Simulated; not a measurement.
# EuCd2P2: parallel and opposed starts

Does EuCd2P2 prefer parallel or opposed moments?

Method: PBE with U = 6 eV on Eu f; plane-wave spin-polarised DFT, collinear, PAW, self-consistent single point; PAW set soft_1.

## Step 1: The structure

Symmetry: P-3m1, No. 164, trigonal system. Conventional cell: a = 4.340 Å, b = 4.340 Å, c = 7.133 Å, α = 90.00°, β = 90.00°, γ = 120.00°. Nearest to Eu lie 6 P at 3.06 Å. Nearest to Cd lie 4 P at 2.64 to 2.79 Å. Nearest to P lie 4 Cd at 2.64 to 2.79 Å and 3 Eu at 3.06 Å. Farther neighbours are not listed.

## Step 2: Order 1, typed as ferro +

The first start has every moment pointing the same way.

File input.yaml:

```yaml
crystal:
  lattice:
    - [4.3397285508, 0.0, 0.0]
    - [-2.1698642754, 3.7583151705, 0.0]
    - [0.0, 0.0, 7.13261692]
  atoms:
    - { symbol: Eu, position: [0.0, 0.0, 0.0], spin: 7.0 }
    - { symbol: Cd, position: [0.66666667, 0.33333333, 0.36159118] }
    - { symbol: Cd, position: [0.33333333, 0.66666667, 0.63840882] }
    - { symbol: P, position: [0.66666667, 0.33333333, 0.75297234] }
    - { symbol: P, position: [0.33333333, 0.66666667, 0.24702766] }
magnetization:
  spin_polarized: true
kpoints:
  mp_grid: { grid: [8, 8, 8] }
hamiltonian:
  xc: pbe
  hubbard:
    sites: [{ species: Eu, l: f, u_eff: 6.0 }]
    projectors: ortho-atomic
  pseudopotentials: { kind: paw, paw: { folder: soft_1 } }
scf:
  occupations: { method: fermi_dirac, width: 0.05 }
  lower_state_search: "off"
checkpoint:
  write: ground.run
  compress: false
  write_wavefunctions: false
  write_every: 100000
```

Run with:

```sh
> dft run input.yaml --threads 4 --pin off --max-ram 8192MiB --backend cpu --events-out ev --progress --plain --runs-dir out
```

Numbers of over 12 decimals in the logs are rounded to 6 here.

Log:

```text
Engine: dft, x86_64-unknown-linux-gnu
Pseudopotentials: kind: paw
Pseudopotential: Eu, paw, valence charge 17, recommended cutoff 420 eV (normal), soft_1/Eu.paw
Pseudopotential: Cd, paw, valence charge 20, recommended cutoff 420 eV (normal), soft_1/Cd.paw
Pseudopotential: P, paw, valence charge 5, recommended cutoff 420 eV (normal), soft_1/P.paw
Functional definition: PBE
  parameter kappa = 0.804
  parameter beta = 0.066725
  exchange = pbe_x(kappa = kappa, mu = beta*pi^2/3)
  correlation = pbe_c(beta = beta)
Crystal: 5 atoms, lattice volume = 116.333 Å³
Basis set: ecut = 420 eV, 2273 PW (Γ)
Bands: 45, of which v1, the nominal top of the filled ones, is band 34 counted from 1 (33 counted from 0)
Symmetry: 12 space group operations
Space group: P-3m1 (ITA 164), of the structure as read, at distance tolerance 4.9e-5 Å
Magnetic group: BNS 164.85 (UNI 1315), of the structure as read, at distance tolerance 4.9e-5 Å
k-points: 65 of 512
Non-local potential: Eu, projectors of the file, l = 0: 3, l = 1: 2, l = 2: 2, l = 3: 3
Non-local potential: Cd, projectors of the file, l = 0: 3, l = 1: 2, l = 2: 2, l = 3: 1
Non-local potential: P, projectors of the file, l = 0: 2, l = 1: 2, l = 2: 1
PAW form: soft (Blöchl's): semilocal exchange-correlation on the pseudo side does not see the compensation charge
PAW one-centre angular grid: Eu, 590 points (default); XC on 64 Gauss nodes
PAW one-centre angular grid: Cd, 590 points (default); XC on 64 Gauss nodes
PAW one-centre angular grid: P, 110 points (default); XC on 64 Gauss nodes
Initial density: superposition of atomic densities (chi_scale 0.1, normalization cell)
Starting moments: Σ|m| = 7 μB on 1 of 5 sites
Initial wavefunctions: pseudopotential atomic-orbital guess
Functional: x = pbe(κ = 0.804, μ = 0.219515), c = pbe(β = 0.066725)
SCF iter   1: F=—  HF=-26790.115636 eV  |F-HF|=—  |Δ(HF+E_count)|=         —  Δρ=1.73e-1 (↑1.73e-1 ↓1.28e-1)  dr2=1.01e1  dr2_m=2.36e1  M=7.000 μB ∫|m|=7.558 μB  β_m=1.00  ethr=3.10e-3  ⟨swp⟩=7.3  Hψ=23398  notcnv=0  defer=5
preconditioner: auto → Resta (q_TF=auto, 2.489 Å⁻¹)  ε∞=5.8  [insulator: Δε(μ)=0.752 eV  Ē_g=10.955 eV  σ=0.050 eV  W_gap=1.00  n_scr=34 (ndim 8)  ℏωp=24.1 eV  f_vac=0.010  D(μ)=0.00/eV (n_scr^D=0)  ε∞_Penn≈5.8]
spin=Collinear: Resta preconditioning applied to the charge; magnetization (m = ρ↑ − ρ↓) channel mixes plain (no charge-response kernel on spin).
SCF iter   2: F=—  HF=-26782.814388 eV  |F-HF|=—  |Δ(HF+E_count)|=    7.30e0  Δρ=3.26e-2 (↑3.26e-2 ↓1.75e-2)  dr2=3.40e0  dr2_m=4.22e-1  M=7.000 μB ∫|m|=7.309 μB  β_m=1.00  ethr=3.10e-3  ⟨swp⟩=3.2  Hψ=13385  notcnv=0  defer=588
SCF iter   3: F=—  HF=-26784.476250 eV  |F-HF|=—  |Δ(HF+E_count)|=    1.66e0  Δρ=6.92e-3 (↑6.92e-3 ↓6.02e-3)  dr2=2.41e-1  dr2_m=2.21e-3  M=7.000 μB ∫|m|=7.209 μB  β_m=1.00  ethr=3.10e-3  ⟨swp⟩=3.6  Hψ=12006  notcnv=0  defer=538
SCF iter   4: F=—  HF=-26787.146265 eV  |F-HF|=—  |Δ(HF+E_count)|=    2.67e0  Δρ=4.27e-3 (↑3.42e-3 ↓4.27e-3)  dr2=6.96e-2  dr2_m=2.03e-3  M=7.000 μB ∫|m|=7.189 μB  β_m=1.00  ethr=3.59e-4  ⟨swp⟩=3.3  Hψ=12155  notcnv=0  defer=517
SCF iter   5: F=—  HF=-26788.937546 eV  |F-HF|=—  |Δ(HF+E_count)|=    1.79e0  Δρ=3.69e-3 (↑3.69e-3 ↓2.10e-3)  dr2=9.05e-3  dr2_m=7.62e-3  M=7.000 μB ∫|m|=7.166 μB  β_m=0.30  ethr=1.04e-4  ⟨swp⟩=3.2  Hψ=10364  notcnv=0  defer=517
Mixer restart at iter 5: flushing history
spin-set hold released at iteration 5 (site moments contracting): the magnetisation degrees of freedom join the quasi-Newton model from the next iteration; the mixer history was flushed
SCF iter   6: F=—  HF=-26789.484369 eV  |F-HF|=—  |Δ(HF+E_count)|=   5.47e-1  Δρ=2.39e-3 (↑1.97e-3 ↓2.39e-3)  dr2=3.30e-3  dr2_m=4.50e-3  M=7.000 μB ∫|m|=7.167 μB  β_m=0.65  ethr=1.35e-5  ⟨swp⟩=2.3  Hψ=10774  notcnv=0  defer=515
SCF iter   7: F=—  HF=-26790.195335 eV  |F-HF|=—  |Δ(HF+E_count)|=   7.11e-1  Δρ=5.53e-3 (↑5.53e-3 ↓9.58e-4)  dr2=2.59e-2  dr2_m=1.02e-2  M=7.000 μB ∫|m|=7.149 μB  β_m=0.50  ethr=4.92e-6  ⟨swp⟩=4.0  Hψ=14198  notcnv=0  defer=515
SCF iter   8: F=—  HF=-26790.180680 eV  |F-HF|=—  |Δ(HF+E_count)|=   1.47e-2  Δρ=1.29e-3 (↑1.29e-3 ↓9.26e-4)  dr2=5.53e-4  dr2_m=1.24e-3  M=7.000 μB ∫|m|=7.160 μB  β_m=0.75  ethr=4.92e-6  ⟨swp⟩=2.9  Hψ=10698  notcnv=0  defer=515
SCF iter   9: F=—  HF=-26790.181946 eV  |F-HF|=—  |Δ(HF+E_count)|=   1.27e-3  Δρ=4.18e-4 (↑4.18e-4 ↓2.05e-4)  dr2=1.37e-4  dr2_m=9.19e-5  M=7.000 μB ∫|m|=7.162 μB  β_m=0.88  ethr=8.25e-7  ⟨swp⟩=2.0  Hψ=8978  notcnv=0  defer=515
SCF iter  10: F=—  HF=-26790.182038 eV  |F-HF|=—  |Δ(HF+E_count)|=   9.21e-5  Δρ=4.85e-5 (↑4.85e-5 ↓4.80e-5)  dr2=1.58e-5  dr2_m=2.89e-7  M=7.000 μB ∫|m|=7.163 μB  β_m=0.94  ethr=2.04e-7  ⟨swp⟩=2.0  Hψ=8051  notcnv=0  defer=515
SCF iter  11: F=—  HF=-26790.182053 eV  |F-HF|=—  |Δ(HF+E_count)|=   1.54e-5  Δρ=2.91e-5 (↑2.91e-5 ↓2.81e-5)  dr2=5.61e-6  dr2_m=2.60e-8  M=7.000 μB ∫|m|=7.163 μB  β_m=0.97  ethr=2.36e-8  ⟨swp⟩=2.0  Hψ=9771  notcnv=0  defer=515
SCF iter  12: F=—  HF=-26790.182058 eV  |F-HF|=—  |Δ(HF+E_count)|=   4.86e-6  Δρ=1.08e-5 (↑1.06e-5 ↓1.08e-5)  dr2=5.11e-7  dr2_m=5.48e-9  M=7.000 μB ∫|m|=7.163 μB  β_m=0.90  ethr=8.38e-9  ⟨swp⟩=2.0  Hψ=9421  notcnv=0  defer=515
SCF iter  13: F=-26790.182059 eV  HF=-26790.182059 eV  |F-HF|=2.66e-8  |Δ(HF+E_count)|=   2.83e-7  Δρ=2.26e-6 (↑1.72e-6 ↓2.26e-6)  dr2=2.19e-8  dr2_m=8.23e-10  M=7.000 μB ∫|m|=7.163 μB  ethr=1.49e-10  ⟨swp⟩=14.6  Hψ=32478  notcnv=0
SCF 1 converged in 13 iterations: F = -26790.182059 eV  dr2 = 2.19e-8
  greatest PAW one-centre occupation: 1.001 electrons in one spin orbital (limit 2), on the Eu atom at site 0 (counted from 0), in its partial waves of l = 0
SCF converged after 13 iterations
Magnetization: 7.0000 μB (37.0000 up, 30.0000 down)
Absolute magnetization: 7.1646 μB (∫|ρ↑−ρ↓|, with the PAW one-centre terms)
Spin contamination: 0.0123 ħ² per cell (⟨S²⟩ above its minimum at these occupations)
Per-site moments (μB) at R_I (Å): [(6.886230, 1.263505), (-0.00313121, 1.087113), (-0.00313121, 1.087113), (-0.027083, 1.087113), (-0.027083, 1.087113)]
Free energy (F): -26790.182059 eV
Harris-Foulkes:  -26790.182059 eV  (|F-HF|=2.66e-8)
Internal energy: -26790.182013 eV  (E = F + TS)
E sigma→0 (E₀):  -26790.182036 eV
Entropy (-TS):   -0.000045 eV (-0.009 meV/atom)
Fermi energy:    11.082006 eV
--- Per-component energies (eV) ---
  E_band       = -898.481719
  E_kinetic    = 1309.641900
  E_local      = -9652.018161  (includes V_loc(G=0)·N_el)
  E_nonlocal   = 984.529471
  E_hartree    = 4322.428251
  E_xc         = -606.644514
  E_vxc        = -686.970215  (∫ρ·V_xc dr)
  E_hubbard    = 0.176012  (on-site DFT+U / exact-exchange correction)
  E_vhub       = -20.546568  (the Hubbard potential's part of the band-sum identity)
  E_paw        = -15781.611217  (= ΣΔE_a)
  E_vpaw       = -1477.972368  (= ΣTr[D̂ρ^β])
  E_aug_tail   = 0.000678  (compensation charges beyond the density's cutoff)
  E_ewald      = -7366.684432
  E_smearing   = -0.000045  (= −TS)
  E_closure    = -0.000000  (closes the sum)
  Σ components = -26790.182059   (vs F -26790.182059, Δ=0.00e0)
Occupation matrices written to <dir>
```

Run time: 12 s. Hardware: 4 threads of Intel Xeon Platinum 8375C at 2.90GHz (Ice Lake), shared host; peak memory 0.89 GiB; 39 s of CPU time.

Site moment by atom:

| atom | site moment (μB) |
| --- | --- |
| Eu1 | 6.89 |
| Cd2 | 0.00 |
| Cd3 | 0.00 |
| P4 | -0.03 |
| P5 | -0.03 |

The run ends ferromagnetic, with moments up to 6.89 μB.

## Step 3: Start 2: antiferro q=(0,1/2,0) +−

Wavevectors q are in fractions of the reciprocal vectors of the first cell as typed.

Opposed moments come next; the k mesh has the same density, so that energies compare.

This order needs a doubled cell of 10 atoms.

input.yaml, the sections that differ from step 2:

```yaml
crystal:
  lattice:
    - [4.3397285508, 0.0, 0.0]
    - [-4.3397285508, 7.516630341, 0.0]
    - [0.0, 0.0, 7.13261692]
  atoms:
    - { symbol: Eu, position: [0.0, 0.0, 0.0], spin: 7.0 }
    - { symbol: Eu, position: [0.0, 0.5, 0.0], spin: -7.0 }
    - { symbol: Cd, position: [0.66666667, 0.166666665, 0.36159118] }
    - { symbol: Cd, position: [0.66666667, 0.666666665, 0.36159118] }
    - { symbol: Cd, position: [0.33333333, 0.333333335, 0.63840882] }
    - { symbol: Cd, position: [0.33333333, 0.833333335, 0.63840882] }
    - { symbol: P, position: [0.66666667, 0.166666665, 0.75297234] }
    - { symbol: P, position: [0.66666667, 0.666666665, 0.75297234] }
    - { symbol: P, position: [0.33333333, 0.333333335, 0.24702766] }
    - { symbol: P, position: [0.33333333, 0.833333335, 0.24702766] }
kpoints:
  mp_grid: { grid: [8, 4, 8] }
# magnetization, hamiltonian, scf, checkpoint: as in step 2
```

Log:

```text
[...]
Crystal: 10 atoms, lattice volume = 232.667 Å³
Basis set: ecut = 420 eV, 4561 PW (Γ)
Bands: 89, of which v1, the nominal top of the filled ones, is band 67 counted from 1 (66 counted from 0)
Symmetry: 4 space group operations
[...]
k-points: 86 of 256
[...]
Starting moments: Σ|m| = 14 μB on 2 of 10 sites
Starting magnetic order: antiferromagnet; a translation exchanges its spin sublattices: spin-degenerate at every k-point
[...]
SCF iter   1: F=—  HF=-53580.344330 eV  |F-HF|=—  |Δ(HF+E_count)|=         —  Δρ=1.52e-1 (↑1.52e-1 ↓1.52e-1)  dr2=2.02e1  dr2_m=4.71e1  M=0.000 μB ∫|m|=14.854 μB  β_m=1.00  ethr=3.10e-3  ⟨swp⟩=6.0  Hψ=29146  notcnv=0  defer=115
[...]
SCF iter  14: F=-53580.358226 eV  HF=-53580.358226 eV  |F-HF|=2.06e-9  |Δ(HF+E_count)|=   1.33e-7  Δρ=1.82e-6 (↑1.82e-6 ↓1.82e-6)  dr2=2.65e-8  dr2_m=7.28e-10  M=0.000 μB ∫|m|=14.247 μB  ethr=7.46e-11  ⟨swp⟩=3.7  Hψ=20111  notcnv=0
SCF 1 converged in 14 iterations: F = -53580.358226 eV  dr2 = 2.65e-8
[...]
SCF converged after 14 iterations
Magnetization: 0.0000 μB (67.0000 up, 67.0000 down)
Absolute magnetization: 14.2512 μB (∫|ρ↑−ρ↓|, with the PAW one-centre terms)
[...]
Per-site moments (μB) at R_I (Å): [(6.885458, 1.263505), (-6.885458, 1.263505), (0.00201583, 1.087113), (-0.00201583, 1.087113), (-0.00201583, 1.087113), (0.00201583, 1.087113), (-0.00526772, 1.087113), (0.00526772, 1.087113), (0.00526772, 1.087113), (-0.00526772, 1.087113)]
Free energy (F): -53580.358226 eV
[...]
Internal energy: -53580.358199 eV  (E = F + TS)
E sigma→0 (E₀):  -53580.358212 eV
Entropy (-TS):   -0.000026 eV (-0.003 meV/atom)
Fermi energy:    11.026432 eV
[...]
Occupation matrices written to <dir>
```

It took 27 s on 4 threads; peak memory 2.7 GiB; 1.7 min of CPU time.

Site moment by atom:

| atom | site moment (μB) |
| --- | --- |
| Eu1 | 6.89 |
| Eu2 | -6.89 |
| Cd3 | 0.00 |
| Cd4 | 0.00 |
| Cd5 | 0.00 |
| Cd6 | 0.00 |
| P7 | -0.01 |
| P8 | 0.01 |
| P9 | 0.01 |
| P10 | -0.01 |

The run ends antiferromagnetic, with moments up to 6.89 μB, 0.589 meV an atom above the first run in free energy.

## Step 4: Energies of the orders

Lowest of the starts tried; no proof of the ground state. Ranking, by row:

| typed order | final state | order kept | energy over the lowest (meV an atom) | energy (meV a magnetic atom) | largest moment (μB) | net moment (μB a cell) | atoms |
| --- | --- | --- | --- | --- | --- | --- | --- |
| ferro + | ferromagnetic | yes | 0 | 0 | 6.886 | 7 | 5 |
| antiferro q=(0,1/2,0) +- | antiferromagnetic | yes | 0.589 | 2.946 | 6.885 | 0 | 10 |

## Step 5: Summary of results

```
lowest state found                : ferromagnetic (typed ferro +)
largest site moment in that state : 6.89 μB
net moment a cell in that state   : 7 μB
next state                        : antiferromagnetic, 2.95 meV a magnetic atom higher
```

In words: Of the runs that finished, the ferromagnetic state from the start «ferro +» lies lowest, with moments up to 6.89 μB, 2.9 meV a magnetic atom below the next, an antiferromagnetic state. The moments on Eu change by no more than 1 % between the orders, so they keep their size.

What this leaves open: Only 2 distinct end states were reached, which is no proof of the ground state: further patterns and wavevectors are not in the ranking. The cell is a computed entry of a database, at its computed volume; whether it is the phase that this substance takes at low temperature was not checked, so the results belong to this structure alone. The program's own search for lower states was off in the run that this rests on. The 4f shell is half filled, so it carries no orbital moment to first order.

[Logs and program files are shortened in this print: banners, set-up blocks, solver, clock and traceback lines can be left out without a mark of their own.]

[Logs are printed without paths, hosts, clocks, repeated set-up lines and the standing remarks that a program may print on its own settings, such as how far it seeks lower states.]

[Hosts, paths, dates, database ids (printed as entryN), source tags and the programs' standing remarks are cut or masked in the printed files.]

[Where a cell is said to come from a database of computed structures, the database is the Materials Project.]
